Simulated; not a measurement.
# YCo2Ge2: parallel and opposed starts

Aim: find out whether YCo2Ge2 carries moments, and which collinear order costs least.

Program: an electronic-structure code. Level of theory: PBE; plane-wave spin-polarised DFT, collinear, PAW, self-consistent single point; PAW set soft_1. Results are calculated unless marked as measured.

Most raw output is cut from this account.

## 1. Starting point

Symmetry: I4/mmm, No. 139, tetragonal system. Conventional cell: a = 3.970 Å, b = 3.970 Å, c = 10.060 Å, α = 90.00°, β = 90.00°, γ = 90.00°. Nearest to Y lie 8 Ge at 3.09 Å and 8 Co at 3.20 Å. Nearest to Co lie 4 Ge at 2.33 Å and 4 Co at 2.81 Å and 4 Y at 3.20 Å. Nearest to Ge lie 4 Co at 2.33 Å and 1 Ge at 2.59 Å and 4 Y at 3.09 Å. Farther neighbours are not listed.

## 2. Start 1: ferro ++

A self-consistent run from these starting moments shows which magnetic state they lead to.

All moments start parallel, the simplest order.

Contents of input.yaml:

```yaml
crystal:
  lattice:
    - [-1.985, 1.985, 5.03]
    - [1.985, -1.985, 5.03]
    - [1.985, 1.985, -5.03]
  atoms:
    - { symbol: "Y", position: [0.0, 0.0, 0.0] }
    - { symbol: Co, position: [0.75, 0.25, 0.5], spin: 2.0 }
    - { symbol: Co, position: [0.25, 0.75, 0.5], spin: 2.0 }
    - { symbol: Ge, position: [0.62888054, 0.62888054, 0.0] }
    - { symbol: Ge, position: [0.37111946, 0.37111946, 0.0] }
magnetization:
  spin_polarized: true
kpoints:
  mp_grid: { grid: [12, 12, 12] }
hamiltonian:
  xc: pbe
  pseudopotentials: { kind: paw, paw: { folder: soft_1 } }
scf:
  occupations: { method: fermi_dirac, width: 0.05 }
  lower_state_search: "off"
checkpoint:
  write: ground.run
  compress: false
  write_wavefunctions: false
  write_every: 100000
output:
  write_density: true
  write_potential: true
  elf: true
  volumetric_format: npy
```

The run is started by

```
> dft run input.yaml --threads 4 --pin off --max-ram 8192MiB --backend cpu --events-out ev --progress --plain --runs-dir out
```

It took 61 s on 4 threads of Intel Xeon Platinum 8488C (Sapphire Rapids), shared host; peak memory 1.1 GiB; 3.7 min of CPU time.

The site moment vanishes on all atoms.

The run ends non-magnetic by the rule used here (no moment over 0.15 μB; the largest is 0.000).

Valence density in the ac plane of the conventional cell at fractional y = 0.000, with atoms of Y and Co and Ge within 0.2 Å of it. It is the smooth field of the valence electrons, not physical close to the nuclei.

Values in e/Å³, 24 rows by 14 columns, each cell a mean:
```
 3  3  2  1  0  0  0  0  0  0  0  1  3  3
 2  2  1  0  0  0  0  0  0  0  0  0  1  2
 0  0  0  0  0  0  0  0  0  0  0  0  0  0
 0  0  0  0  0  0  0  1  0  0  0  0  0  0
 0  0  0  0  1  2  5  7  4  1  0  0  0  0
 0  0  0  0  1  7 26 38 17  3  1  0  0  0
 1  0  0  0  1  5 17 24 11  3  1  0  0  0
 6  3  1  1  1  1  2  3  2  1  0  1  1  4
36 14  2  1  0  0  0  0  0  0  0  1  5 24
18  8  1  0  0  0  0  0  0  0  0  1  3 12
 1  1  0  0  0  0  0  0  0  0  0  0  1  1
 0  0  0  0  0  0  0  0  0  0  0  0  0  0
 0  0  0  0  0  0  0  0  0  0  0  0  0  0
 3  2  1  0  0  0  0  0  0  0  0  0  1  2
32 13  2  1  0  0  0  0  0  0  0  1  5 21
25 10  2  1  0  0  0  1  0  0  0  1  4 16
 2  1  1  0  1  2  5  7  4  1  1  0  1  1
 0  0  0  0  1  7 26 38 17  3  1  0  0  0
 0  0  0  0  1  5 17 24 11  3  1  0  0  0
 0  0  0  0  0  1  2  2  1  1  0  0  0  0
 0  0  0  0  0  0  0  0  0  0  0  0  0  0
 1  1  0  0  0  0  0  0  0  0  0  0  0  1
 3  2  1  0  0  0  0  0  0  0  0  1  2  3
 3  3  2  1  0  0  0  0  0  0  0  1  3  3
```
Columns run along a (4.0 Å), rows up along c (10.1 Å), edges of the conventional cell, whose origin can differ from the input's. Atoms in or near the plane, at fractional coordinates: Y at (0.00, 0.00), Co at (0.50, 0.75), Co at (0.50, 0.25), Ge at (0.00, 0.63), Ge at (0.00, 0.37).

ELF in the ac plane of the conventional cell at fractional y = 0.000, with atoms of Y and Co and Ge within 0.2 Å of it. It is the smooth field of the valence electrons, not physical close to the nuclei.

Ten even steps from '_' (0.09) to '@' (0.84), each cell a mean:
```
##@@@@**____....____::%%@@%%
@@%%**::__..::--::____--##%%
::..____..::----::::..__..::
______..................____
..........::------..........
----::..::==**##++--....----
--====::::--++**==::::--==--
::::====::::::::::::--==--::
==..--++++--::::::==++==::..
::..--++++==----==++++==::..
--====++==--::::--==++++==--
**++++==--::......::==++++++
++++++++--::::..::--==++++++
::--==++++==------==++==--::
--..--++++==------++++==::..
::..--++==::......--====::..
----==--::::------::::====--
------::::==**##++--..::----
::::::....--++**==::....::::
__..........::::::..........
______..::::::..::::..______
++==::__..::------::__..--==
@@@@%%--____::::..__..**@@@@
++%%@@**..____..____--%%@@##
```
Columns run along a (4.0 Å), rows up along c (10.1 Å), edges of the conventional cell, whose origin can differ from the input's. Atoms in or near the plane, at fractional coordinates: Y at (0.00, 0.00), Co at (0.50, 0.75), Co at (0.50, 0.25), Ge at (0.00, 0.63), Ge at (0.00, 0.37).

## 3. Start 2: antiferro q=(1/2,1/2,1/2) +−+−

Wavevectors q are in fractions of the reciprocal vectors of the first cell as typed.

Opposed moments come next; the k mesh has the same density, so that energies compare.

This order needs a doubled cell of 10 atoms.

input.yaml, the sections that differ from step 2:

```yaml
crystal:
  lattice:
    - [-3.97, 3.97, 10.06]
    - [0.0, 0.0, 10.06]
    - [0.0, 3.97, 0.0]
  atoms:
    - { symbol: "Y", position: [0.0, 0.0, 0.0] }
    - { symbol: "Y", position: [0.5, 0.0, 0.0] }
    - { symbol: Co, position: [0.0, 0.25, 0.5], spin: 2.0 }
    - { symbol: Co, position: [0.5, 0.25, 0.5], spin: -2.0 }
    - { symbol: Co, position: [0.5, 0.75, 0.5], spin: 2.0 }
    - { symbol: Co, position: [0.0, 0.75, 0.5], spin: -2.0 }
    - { symbol: Ge, position: [0.0, 0.62888054, 0.0] }
    - { symbol: Ge, position: [0.5, 0.62888054, 0.0] }
    - { symbol: Ge, position: [0.0, 0.37111946, 0.0] }
    - { symbol: Ge, position: [0.5, 0.37111946, 0.0] }
kpoints:
  mp_grid: { grid: [6, 12, 12] }
# magnetization, hamiltonian, scf, checkpoint: as in step 2
# output: removed
```

Run time: 73 s. Hardware: 4 threads; peak memory 2 GiB; 4.6 min of CPU time.

The site moment vanishes on all atoms.

The run ends non-magnetic by the rule used here (no moment over 0.15 μB; the largest is 0.000).

## 4. Order 3, typed as antiferro q=(0,0,1/2) +−+−

This order needs a doubled cell of 10 atoms.

This run holds the same structure in another cell (a 11.521 → 5.760 Å, b 10.060 → 5.760 Å, c 3.970 → 11.521 Å, α 90.0 → 139.7°, β 69.8 → 139.7°, γ 29.2 → 58.3°).

input.yaml, the sections that differ from step 3:

```yaml
crystal:
  lattice:
    - [-1.985, 1.985, 5.03]
    - [1.985, -1.985, 5.03]
    - [3.97, 3.97, -10.06]
  atoms:
    - { symbol: "Y", position: [0.0, 0.0, 0.0] }
    - { symbol: "Y", position: [0.0, 0.0, 0.5] }
    - { symbol: Co, position: [0.75, 0.25, 0.25], spin: 2.0 }
    - { symbol: Co, position: [0.75, 0.25, 0.75], spin: -2.0 }
    - { symbol: Co, position: [0.25, 0.75, 0.25], spin: 2.0 }
    - { symbol: Co, position: [0.25, 0.75, 0.75], spin: -2.0 }
    - { symbol: Ge, position: [0.62888054, 0.62888054, 0.0] }
    - { symbol: Ge, position: [0.62888054, 0.62888054, 0.5] }
    - { symbol: Ge, position: [0.37111946, 0.37111946, 0.0] }
    - { symbol: Ge, position: [0.37111946, 0.37111946, 0.5] }
kpoints:
  mp_grid: { grid: [12, 12, 6] }
# magnetization, hamiltonian, scf, checkpoint: as in step 3
```

Run time: 2 min. Hardware: 4 threads; peak memory 2.5 GiB.

The site moment vanishes on all atoms.

The run ends non-magnetic by the rule used here (no moment over 0.15 μB; the largest is 0.000).

## 5. Run 4 (antiferro +−)

input.yaml, the sections that differ from step 4:

```yaml
crystal:
  lattice:
    - [-1.985, 1.985, 5.03]
    - [1.985, -1.985, 5.03]
    - [1.985, 1.985, -5.03]
  atoms:
    - { symbol: "Y", position: [0.0, 0.0, 0.0] }
    - { symbol: Co, position: [0.75, 0.25, 0.5], spin: 2.0 }
    - { symbol: Co, position: [0.25, 0.75, 0.5], spin: -2.0 }
    - { symbol: Ge, position: [0.62888054, 0.62888054, 0.0] }
    - { symbol: Ge, position: [0.37111946, 0.37111946, 0.0] }
kpoints:
  mp_grid: { grid: [12, 12, 12] }
# magnetization, hamiltonian, scf, checkpoint: as in step 4
```

The job ended after 94 s (4 threads; peak memory 1.1 GiB).

The run ends non-magnetic by the rule used here (no moment over 0.15 μB; the largest is 0.000).

## 6. Outcome

```
lowest state found        : non-magnetic
starts that kept a moment : 0 of 4
```

In words: None of the 4 starts keeps a moment, so these runs find no magnetism at this level; orders in larger cells may still exist. The runs' energies spread over under 0.001 meV an atom.

Caveats: Only free energies at a smearing of 0.05 eV are compared; with states at the Fermi level the differences shift at zero width. Only 1 distinct collinear end states were compared; further patterns, canted and longer-period orders are not in the ranking. The cell is a database entry; whether it is the phase that this substance takes at low temperature was not checked, so the results belong to this structure alone. The program's own search for lower states was off in the run that this rests on.

[Logs and program files are shortened in this print: banners, set-up blocks, solver, clock and traceback lines can be left out without a mark of their own.]

[Logs are printed without paths, hosts, clocks, repeated set-up lines and the standing remarks that a program may print on its own settings, such as how far it seeks lower states.]

[Hosts, paths, dates, database ids (printed as entryN), source tags and the programs' standing remarks are cut or masked in the printed files.]

[Where a cell is said to come from a database of computed structures, the database is the Materials Project.]
